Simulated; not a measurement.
## Optical spectrum of NiSb (Breithauptite), level by level

Aim: to see which settings the spectrum of NiSb (Breithauptite) depends on, and what each costs. The cell comes from an older database entry, whose edges can differ from later determinations, mostly by under a per cent.

Program: an electronic-structure code. Level of theory: DFT, PBE, plane-wave PAW, default files, scalar-relativistic, independent-particle optical response without local fields. Results are calculated unless marked as measured.

The database entry behind the starting cell differs from later determinations by our own check (c about 0.3 % short), so it need not match the best structure at ambient conditions.

## (1) Starting point

Symmetry: P6_3/mmc, No. 194, hexagonal system. The conventional cell has a = 3.928 Å, b = 3.928 Å, c = 5.120 Å, α = 90.00°, β = 90.00°, γ = 120.00°. Nearest to Sb lie 6 Ni at 2.60 Å. Ni has 2 Ni at 2.56 Å and 6 Sb at 2.60 Å nearest. Farther neighbours are not listed.

## (2) Spectrum

With the density converged, the vertical transitions are summed over the zone.

input.yaml reads:

```yaml
crystal:
  lattice:
    - [3.928, 0.0, 0.0]
    - [-1.964, 3.4017477861, 0.0]
    - [0.0, 0.0, 5.12]
  atoms:
    - { symbol: Sb, position: [0.6666666667, 0.3333333333, 0.75] }
    - { symbol: Sb, position: [0.3333333333, 0.6666666667, 0.25] }
    - { symbol: Ni, position: [0.0, 0.0, 0.5] }
    - { symbol: Ni, position: [0.0, 0.0, 0.0] }
kpoints:
  mp_grid: { grid: [9, 9, 6] }
scf:
  occupations: { method: fermi_dirac, width: 0.05 }
hamiltonian:
  xc: pbe
  pseudopotentials: { kind: paw }
output:
  optics:
    e_range: [0, 20]
    de: 0.05
    sigma: 0.15
    drude_damping: 0.05
    nscf_kmesh: { grid: [12, 12, 7] }
    bands: { spectra_wanted_up_to: 20 }
```

Run with:

```sh
$ dft run input.yaml --threads 4 --pin off --max-ram 8192MiB --backend cpu --events-out ev --progress --plain --runs-dir out
```

Numbers of over 12 decimals in the logs are rounded to 6 here.

Output:

```text
[...]
Crystal: 4 atoms, lattice volume = 68.414 Å³
Basis set: ecut = 420 eV, 1385 PW (Γ)
Bands: 40, of which v1, the nominal top of the filled ones, is band 33 counted from 1 (32 counted from 0)
[...]
Space group: P63/mmc (ITA 194), of the structure as read, at distance tolerance 4.1e-5 Å
k-points: 48 of 486
[...]
SCF 1 converged in 10 iterations: F = -24649.441459 eV  dr2 = 6.89e-12
[...]
SCF converged after 10 iterations
Free energy (F): -24649.441459 eV
[...]
Fermi energy:    15.328709 eV
[...]
(head of the table of spectra)
# intraband_term = drude
# n_periodic_directions = 3
# eps1_interband_at_0(xx yy zz xy xz yz) = 164.681567 164.681567 86.574941 0.000000 -0.000000 0.000000
# eps1_interband_at_0_completed(xx yy zz) = 164.792254 164.792254 86.685432
# k_sum = mesh_cells
# eps2_relative_error = 0.0023
# drude_weight_relative_error = 0.0038
# eps1_interband_at_0_relative_error = 0.0184
# f_sum_interband_n_eff(xx yy zz) = 32.791572 32.791572 33.291615
# f_sum_interband_n_eff_momentum_only(xx yy zz) = 16.562000 16.562000 16.785669
# fermi_ev = 15.326063
# fermi_mp_grid = 12 12 7
# fermi_mp_shift = 0 0 0
# occupation_method = fermi_dirac
# smearing_width_ev = 5e-2
# drude_damping_ev = 5e-2
# drude_plasma_energy_squared_ev2(xx yy zz xy xz yz) = 42.232948 42.232948 35.778295 0.000000 0.000000 0.000000
# drude_plasma_energy_ev(xx yy zz) = 6.498688 6.498688 5.981496
# f_sum_intraband_n_eff(xx yy zz) = 2.095465 2.095465 1.775205
# f_sum_n_eff(xx yy zz) = 34.887037 34.887037 35.066820 of n_electrons = 66.000000
```

Wall time 97 s (4 threads of Intel Xeon Platinum 8488C (Sapphire Rapids), shared host); peak memory 1.9 GiB; 6.1 min of CPU time.

This run has no spin polarisation, although Ni can carry a moment.

This step gave:

| Item | Value |
| --- | --- |
| main peak of the optical conductivity above 1 eV, first axis | 3.589 eV |
| Drude plasma energy, first axis | 6.499 eV |
| bands summed | 78 |
| spectra valid up to | 31.96 eV |
| program's estimate of the k-sum error in Im epsilon | 0.23 % |
| electrons in the f-sum | 34.89 |

The Im ε has structure finer than the step of the table below, so its rows give means over 1 eV, whole bins alone (the curve runs from 0.3 to 20 eV). Peaks (eV: height): E ∥ x or y 3.0: 17.7; E ∥ z 3.6: 21.0.

The Im ε by photon energy; means over each step:

```csv
photon energy (eV),E ∥ x or y,E ∥ z
1,42.6,25.1
2,15.5,12.4
3,15.7,14.6
4,12.6,16.4
5,7.40,9.93
6,5.35,5.25
7,4.83,5.50
8,4.39,4.13
9,3.41,2.13
10,2.32,2.01
11,1.78,2.00
12,1.29,1.36
13,0.998,1.14
14,0.875,1.01
15,0.761,0.903
16,0.638,0.786
17,0.602,0.739
18,0.562,0.610
19,0.443,0.594
```

## (3) Functional LDA

The cell stays as it is, so only the potential changes with the functional.

This step: DFT, LDA, plane-wave PAW, default files, scalar-relativistic, independent-particle optical response without local fields.

input.yaml, as its differences from that of step 2:

```diff
@@ -15,3 +15,3 @@
 hamiltonian:
-  xc: pbe
+  xc: lda
   pseudopotentials: { kind: paw }
```

Output:

```text
[...]
Crystal: 4 atoms, lattice volume = 68.414 Å³
Basis set: ecut = 420 eV, 1385 PW (Γ)
Bands: 40, of which v1, the nominal top of the filled ones, is band 33 counted from 1 (32 counted from 0)
[...]
k-points: 48 of 486
[...]
SCF 1 converged in 11 iterations: F = -24219.652723 eV  dr2 = 2.31e-12
[...]
SCF converged after 11 iterations
Free energy (F): -24219.652723 eV
[...]
Fermi energy:    14.927537 eV
[...]
(head of the table of spectra)
# intraband_term = drude
# n_periodic_directions = 3
[...]
# eps1_interband_at_0_completed(xx yy zz) = 171.440800 171.440800 90.558567
# k_sum = mesh_cells
# eps2_relative_error = 0.0024
# drude_weight_relative_error = 0.0072
# eps1_interband_at_0_relative_error = 0.0189
# f_sum_interband_n_eff(xx yy zz) = 32.908089 32.908089 33.418715
# f_sum_interband_n_eff_momentum_only(xx yy zz) = 16.590798 16.590798 16.812153
# fermi_ev = 14.928156
# fermi_mp_grid = 12 12 7
# fermi_mp_shift = 0 0 0
# occupation_method = fermi_dirac
# smearing_width_ev = 5e-2
# drude_damping_ev = 5e-2
[...]
# drude_plasma_energy_ev(xx yy zz) = 6.522203 6.522203 6.002489
# f_sum_intraband_n_eff(xx yy zz) = 2.110656 2.110656 1.787688
# f_sum_n_eff(xx yy zz) = 35.018746 35.018746 35.206403 of n_electrons = 66.000000
```

Elapsed: 95 s, on 4 threads; peak memory 1.9 GiB.

Read-outs, printed or worked out from the files:

| Quantity | Value |
| --- | --- |
| main peak of the optical conductivity above 1 eV, first axis | 3.558 eV |
| Drude plasma energy, first axis | 6.522 eV |
| spectra valid up to | 31.98 eV |
| program's estimate of the k-sum error in Im epsilon | 0.24 % |
| electrons in the f-sum | 35.02 |

The Im ε, E ∥ x or y has structure finer than the step of the table below, so its rows give means over 1 eV, whole bins alone (the curve runs from 0.3 to 20 eV). Peaks (eV: height): base run 3.0: 17.7; functional LDA 3.0: 17.5.

The runs together, line E ∥ x or y. The Im ε, E ∥ x or y by photon energy; means over each step:

```csv
photon energy (eV),base run,functional LDA
1,42.6,44.9
2,15.5,15.6
3,15.7,15.9
4,12.6,12.1
5,7.40,7.22
6,5.35,5.20
7,4.83,4.74
8,4.39,4.30
9,3.41,3.38
10,2.32,2.31
11,1.78,1.78
12,1.29,1.30
13,0.998,0.994
14,0.875,0.874
15,0.761,0.760
16,0.638,0.643
17,0.602,0.608
18,0.562,0.573
19,0.443,0.449
```

The conductivity's main peak above 1 eV goes from 3.59 to 3.56 eV and the Drude plasma energy along the first axis goes from 6.50 to 6.52 eV, at about the same cost.

## (4) Functional r2SCAN

The geometry of step 2 again, with the functional and the cutoff changed.

One rung up from the GGA: a meta-GGA.

This step: DFT, r2SCAN, plane-wave PAW, default files, scalar-relativistic, independent-particle optical response without local fields.

input.yaml, as its differences from that of step 3:

```diff
@@ -15,3 +15,3 @@
 hamiltonian:
-  xc: lda
+  xc: r2scan
   pseudopotentials: { kind: paw }
```

Total energies of two functionals don't compare. The cutoff isn't typed and follows the default for these files.

Output:

```text
[...]
Crystal: 4 atoms, lattice volume = 68.414 Å³
Basis set: ecut = 500 eV, 1729 PW (Γ), exchange–correlation on 120×120×160 points (64 copies of the dense FFT grid, shifted against one another)
Bands: 40, of which v1, the nominal top of the filled ones, is band 33 counted from 1 (32 counted from 0)
[...]
k-points: 48 of 486
[...]
SCF 1 converged in 14 iterations: F = -24689.861503 eV  dr2 = 2.12e-12
[...]
SCF converged after 14 iterations
Free energy (F): -24689.861503 eV
[...]
Fermi energy:    15.237622 eV
[...]
(head of the table of spectra)
# intraband_term = drude
# n_periodic_directions = 3
[...]
# eps1_interband_at_0_completed(xx yy zz) = 134.510142 134.510142 75.120793
# k_sum = mesh_cells
# eps2_relative_error = 0.0025
# drude_weight_relative_error = 0.0070
# eps1_interband_at_0_relative_error = 0.0173
# f_sum_interband_n_eff(xx yy zz) = 34.431038 34.431038 34.893615
# f_sum_interband_n_eff_momentum_only(xx yy zz) = 15.827637 15.827637 16.044829
# fermi_ev = 15.228982
# fermi_mp_grid = 12 12 7
# fermi_mp_shift = 0 0 0
# occupation_method = fermi_dirac
# smearing_width_ev = 5e-2
# drude_damping_ev = 5e-2
[...]
# drude_plasma_energy_ev(xx yy zz) = 6.577106 6.577106 6.143342
# f_sum_intraband_n_eff(xx yy zz) = 2.146341 2.146341 1.872571
# f_sum_n_eff(xx yy zz) = 36.577379 36.577379 36.766187 of n_electrons = 66.000000
```

It took 2 min on 4 threads; peak memory 2.2 GiB.

Numbers from this step:

| Item | Value |
| --- | --- |
| main peak of the optical conductivity above 1 eV, first axis | 3.792 eV |
| Drude plasma energy, first axis | 6.577 eV |
| spectra valid up to | 33.59 eV |
| program's estimate of the k-sum error in Im epsilon | 0.25 % |
| electrons in the f-sum | 36.58 |

The Im ε, E ∥ x or y has structure finer than the step of the table below, so its rows give means over 1 eV, whole bins alone (the curve runs from 0.3 to 20 eV). Peaks (eV: height): base run 3.0: 17.7; functional r2SCAN 3.2: 16.9.

The runs together, line E ∥ x or y. Im ε, E ∥ x or y against photon energy; means over each step:

```csv
photon energy (eV),base run,functional r2SCAN
1,42.6,38.0
2,15.5,15.9
3,15.7,13.6
4,12.6,13.9
5,7.40,7.53
6,5.35,5.87
7,4.83,4.17
8,4.39,4.54
9,3.41,3.94
10,2.32,2.77
11,1.78,2.00
12,1.29,1.54
13,0.998,1.10
14,0.875,0.930
15,0.761,0.804
16,0.638,0.711
17,0.602,0.595
18,0.562,0.567
19,0.443,0.516
```

The conductivity's main peak above 1 eV goes from 3.59 to 3.79 eV and the Drude plasma energy along the first axis goes from 6.50 to 6.58 eV, at 1.3 times the base run's time.

## (5) Spin-orbit coupling

Spin-orbit coupling splits p, d and f bands, most on heavy atoms, and doubles the states to solve for.

This step: DFT, PBE, plane-wave PAW, default files, with spin-orbit coupling, independent-particle optical response without local fields.

input.yaml, as its differences from that of step 4:

```diff
@@ -15,4 +15,7 @@
 hamiltonian:
-  xc: r2scan
-  pseudopotentials: { kind: paw }
+  xc: pbe
+  pseudopotentials: { kind: paw_fr }
+magnetization:
+  noncollinear: true
+  spin_orbit: true
 output:
```

Output:

```text
Engine: dft, x86_64-unknown-linux-gnu
Pseudopotentials: kind: paw_fr
Pseudopotential: Sb, paw_fr, valence charge 15, recommended cutoff 420 eV (normal), Sb.paw#standard-fr
Pseudopotential: Ni, paw_fr, valence charge 18, recommended cutoff 420 eV (normal), Ni.paw#standard-fr
Functional definition: PBE
  parameter kappa = 0.804
  parameter beta = 0.066725
  exchange = pbe_x(kappa = kappa, mu = beta*pi^2/3)
  correlation = pbe_c(beta = beta)
non-collinear run that drives no moment, with spin-orbit: no starting moment large enough to seed its density (crystal.atoms[].spin), no starting occupations that ask for one, no magnetisation constraint and no magnetic field, so the semilocal B_xc is pinned to zero
Crystal: 4 atoms, lattice volume = 68.414 Å³
Basis set: ecut = 420 eV, 1385 PW (Γ)
Bands: 80, of which v1, the nominal top of the filled ones, is band 66 counted from 1 (65 counted from 0)
Symmetry: 24 space group operations + 24 with time reversal
Magnetic group: BNS 194.264 (UNI 1494), of the structure as read, at distance tolerance 4.1e-5 Å
k-points: 48 of 486
Projection manifold: j_resolved (fully-relativistic pseudo-atomic orbitals)
Non-local potential: Sb, projectors of the file, l = 0: 2, l = 1: 4, l = 2: 4, l = 3: 4
Non-local potential: Ni, projectors of the file, l = 0: 3, l = 1: 4, l = 2: 6, l = 3: 2
PAW form: soft (Blöchl's): semilocal exchange-correlation on the pseudo side does not see the compensation charge
PAW one-centre angular grid: Sb, 590 points (default); XC on 96 Gauss nodes
PAW one-centre angular grid: Ni, 590 points (default); XC on 64 Gauss nodes
Initial density: superposition of atomic densities (chi_scale 0.1, normalization cell, long waves kept (reshape's long-wave potential 0.00 eV rms))
Initial wavefunctions: pseudopotential atomic-orbital guess
Functional: x = pbe(κ = 0.804, μ = 0.219515), c = pbe(β = 0.066725)
SCF iter   1: F=—  HF=-24659.508445 eV  |F-HF|=—  |Δ(HF+E_count)|=         —  Δρ=2.14e-1  dr2=2.91e1  dr2_m=0.00e0 (ungated)  ethr=3.10e-3  |M|=0.00e0 ∫|m|=0.00e0 μB  |m|>n=0.0e0 m-floor=0.0e0 τ_xc=0.0e0  β_m=0.30  ⟨swp⟩=7.6  Hψ=9137  notcnv=0  defer=100
preconditioner: auto → Kerker (q_TF=auto, 2.712 Å⁻¹)  [metal: Δε(μ)=0.106 eV  Ē_g=18.112 eV  σ=0.050 eV  W_gap=0.43  n_scr=22 (ndim 8)  ℏωp=31.7 eV  f_vac=0.000  D(μ)=1.46/eV (n_scr^D=8)]
spin=Noncollinear: Kerker preconditioning applied to the charge; magnetization (m_x, m_y, m_z) channels mix plain (no charge-response kernel on spin).
SCF iter   2: F=—  HF=-24656.034131 eV  |F-HF|=—  |Δ(HF+E_count)|=    3.47e0  Δρ=5.41e-2  dr2=1.90e0  dr2_m=0.00e0 (ungated)  ethr=3.10e-3  |M|=0.00e0 ∫|m|=0.00e0 μB  |m|>n=0.0e0 m-floor=0.0e0 τ_xc=0.0e0  β_m=0.29  ⟨swp⟩=3.9  Hψ=4241  notcnv=0  defer=322
SCF iter   3: F=—  HF=-24655.502794 eV  |F-HF|=—  |Δ(HF+E_count)|=   5.31e-1  Δρ=3.68e-2  dr2=2.07e0  dr2_m=0.00e0 (ungated)  ethr=2.87e-3  |M|=0.00e0 ∫|m|=0.00e0 μB  |m|>n=0.0e0 m-floor=0.0e0 τ_xc=0.0e0  β_m=0.48  ⟨swp⟩=2.1  Hψ=2853  notcnv=0  defer=296
SCF iter   4: F=—  HF=-24654.916507 eV  |F-HF|=—  |Δ(HF+E_count)|=   5.86e-1  Δρ=4.56e-2  dr2=8.60e-1  dr2_m=0.00e0 (ungated)  ethr=2.87e-3  |M|=0.00e0 ∫|m|=0.00e0 μB  |m|>n=0.0e0 m-floor=0.0e0 τ_xc=0.0e0  β_m=0.74  ⟨swp⟩=2.8  Hψ=2836  notcnv=0  defer=290
SCF iter   5: F=—  HF=-24654.913605 eV  |F-HF|=—  |Δ(HF+E_count)|=   2.90e-3  Δρ=1.66e-2  dr2=2.61e-1  dr2_m=0.00e0 (ungated)  ethr=1.30e-3  |M|=0.00e0 ∫|m|=0.00e0 μB  |m|>n=0.0e0 m-floor=0.0e0 τ_xc=0.0e0  β_m=0.68  ⟨swp⟩=2.1  Hψ=2510  notcnv=0  defer=284
SCF iter   6: F=—  HF=-24654.896270 eV  |F-HF|=—  |Δ(HF+E_count)|=   1.73e-2  Δρ=1.67e-2  dr2=2.08e-1  dr2_m=0.00e0 (ungated)  ethr=3.96e-4  |M|=0.00e0 ∫|m|=0.00e0 μB  |m|>n=0.0e0 m-floor=0.0e0 τ_xc=0.0e0  β_m=0.84  ⟨swp⟩=1.9  Hψ=1917  notcnv=0  defer=284
SCF iter   7: F=—  HF=-24654.869694 eV  |F-HF|=—  |Δ(HF+E_count)|=   2.66e-2  Δρ=3.35e-3  dr2=8.94e-3  dr2_m=0.00e0 (ungated)  ethr=3.15e-4  |M|=0.00e0 ∫|m|=0.00e0 μB  |m|>n=0.0e0 m-floor=0.0e0 τ_xc=0.0e0  β_m=0.85  ⟨swp⟩=2.0  Hψ=1998  notcnv=0  defer=284
SCF iter   8: F=—  HF=-24654.869111 eV  |F-HF|=—  |Δ(HF+E_count)|=   5.83e-4  Δρ=2.81e-4  dr2=7.97e-5  dr2_m=0.00e0 (ungated)  ethr=1.35e-5  |M|=0.00e0 ∫|m|=0.00e0 μB  |m|>n=0.0e0 m-floor=0.0e0 τ_xc=0.0e0  β_m=0.92  ⟨swp⟩=1.9  Hψ=2238  notcnv=0  defer=284
SCF iter   9: F=—  HF=-24654.869152 eV  |F-HF|=—  |Δ(HF+E_count)|=   4.10e-5  Δρ=5.98e-4  dr2=2.17e-4  dr2_m=0.00e0 (ungated)  ethr=1.21e-7  |M|=0.00e0 ∫|m|=0.00e0 μB  |m|>n=0.0e0 m-floor=0.0e0 τ_xc=0.0e0  β_m=0.92  ⟨swp⟩=2.0  Hψ=3035  notcnv=0  defer=284
SCF iter  10: F=—  HF=-24654.869126 eV  |F-HF|=—  |Δ(HF+E_count)|=   2.61e-5  Δρ=1.31e-4  dr2=1.26e-5  dr2_m=0.00e0 (ungated)  ethr=1.21e-7  |M|=0.00e0 ∫|m|=0.00e0 μB  |m|>n=0.0e0 m-floor=0.0e0 τ_xc=0.0e0  β_m=0.96  ⟨swp⟩=2.0  Hψ=2131  notcnv=0  defer=284
SCF iter  11: F=—  HF=-24654.869123 eV  |F-HF|=—  |Δ(HF+E_count)|=   2.16e-6  Δρ=1.07e-5  dr2=5.92e-8  dr2_m=0.00e0 (ungated)  ethr=1.90e-8  |M|=0.00e0 ∫|m|=0.00e0 μB  |m|>n=0.0e0 m-floor=0.0e0 τ_xc=0.0e0  β_m=0.98  ⟨swp⟩=1.9  Hψ=2238  notcnv=0  defer=284
SCF iter  12: F=—  HF=-24654.869126 eV  |F-HF|=—  |Δ(HF+E_count)|=   2.79e-6  Δρ=5.68e-6  dr2=1.47e-8  dr2_m=0.00e0 (ungated)  ethr=8.97e-11  |M|=0.00e0 ∫|m|=0.00e0 μB  |m|>n=0.0e0 m-floor=0.0e0 τ_xc=0.0e0  β_m=0.83  ⟨swp⟩=2.1  Hψ=3344  notcnv=0  defer=284
SCF iter  13: F=—  HF=-24654.869126 eV  |F-HF|=—  |Δ(HF+E_count)|=   5.18e-9  Δρ=8.51e-7  dr2=5.39e-10  dr2_m=0.00e0 (ungated)  ethr=2.22e-11  |M|=0.00e0 ∫|m|=0.00e0 μB  |m|>n=0.0e0 m-floor=0.0e0 τ_xc=0.0e0  β_m=0.82  ⟨swp⟩=2.9  Hψ=3598  notcnv=0  defer=284
SCF iter  14: F=—  HF=-24654.869126 eV  |F-HF|=—  |Δ(HF+E_count)|=  7.64e-11  Δρ=4.65e-7  dr2=1.70e-10  dr2_m=0.00e0 (ungated)  ethr=1.00e-12  |M|=0.00e0 ∫|m|=0.00e0 μB  |m|>n=0.0e0 m-floor=0.0e0 τ_xc=0.0e0  β_m=0.91  ⟨swp⟩=2.8  Hψ=2868  notcnv=0  defer=284
SCF iter  15: F=-24654.869126 eV  HF=-24654.869126 eV  |F-HF|=7.28e-12  |Δ(HF+E_count)|=  1.46e-11  Δρ=7.61e-8  dr2=2.71e-12  dr2_m=0.00e0 (ungated)  ethr=1.00e-12  |M|=0.00e0 ∫|m|=0.00e0 μB  |m|>n=0.0e0 m-floor=0.0e0 τ_xc=0.0e0  ⟨swp⟩=9.6  Hψ=7857  notcnv=0
SCF 1 converged in 15 iterations: F = -24654.869126 eV  dr2 = 2.71e-12
[...]
NSCF: frozen V_eff on 76 k-points
```

It took 14 min on 4 threads; peak memory 5.4 GiB.

The column dr2 measures how far the density is from self-consistency, as an energy; F and HF (Harris–Foulkes) agree once it is small.

The run was cut off at the time limit after its SCF cycle had converged; no result of it is taken.

## (6) Cost and result

Missteps, static runs and runs along another axis are left out of this table.

Times are for 4 threads of Intel Xeon Platinum 8488C (Sapphire Rapids), shared host. The series side by side:

```csv
no.,run,"main peak of the optical conductivity above 1 eV, first axis (eV)","Drude plasma energy, first axis (eV)",time,memory (GiB)
1,spectrum,3.589,6.499,97 s,1.9
2,functional LDA,3.558,6.522,95 s,1.9
3,functional r2SCAN,3.792,6.577,2 min,2.2
```

## (7) Results

* main peak of the optical conductivity above 1 eV, first axis: 3.59 eV
* Drude plasma energy, first axis: 6.50 eV

In words: The Drude plasma energy along the first axis moves most in “functional r2SCAN” (+1 %). It changes by under 1 % in “functional LDA”. Along x the bare Drude plasma energy is 6.5 eV; Re ε first rises through zero at 2.53 eV, far lower, because interband transitions screen the carriers. Im ε is 11 there, so the loss peak at that energy is weak. In the base run ε includes the program's bounded estimate of what the bands above those summed add. The carriers' damping of 0.05 eV is typed, not computed; at 0.8 eV the carriers give 9 % of Im ε along the first axis; the rest comes from the sum over bands, which at low energy also holds close bands and the noise of the mesh. The run has no spin polarisation; magnetic order or correlation, untested here, could change the spectrum. Spin-orbit coupling is left out of the base run although heavy atoms are present. The Fermi-Dirac width of 0.05 eV acts as an electron temperature of 580 K in the carriers' term. Besides steps told in other documents, this task had 1 step that ran out of time; those not told in a step above aren't shown.

[Logs are printed without paths, hosts, clocks, repeated set-up lines and the standing remarks that a program may print on its own settings, such as how far it seeks lower states.]

[Hosts, paths, dates, database ids (printed as entryN), source tags and the programs' standing remarks are cut or masked in the printed files.]
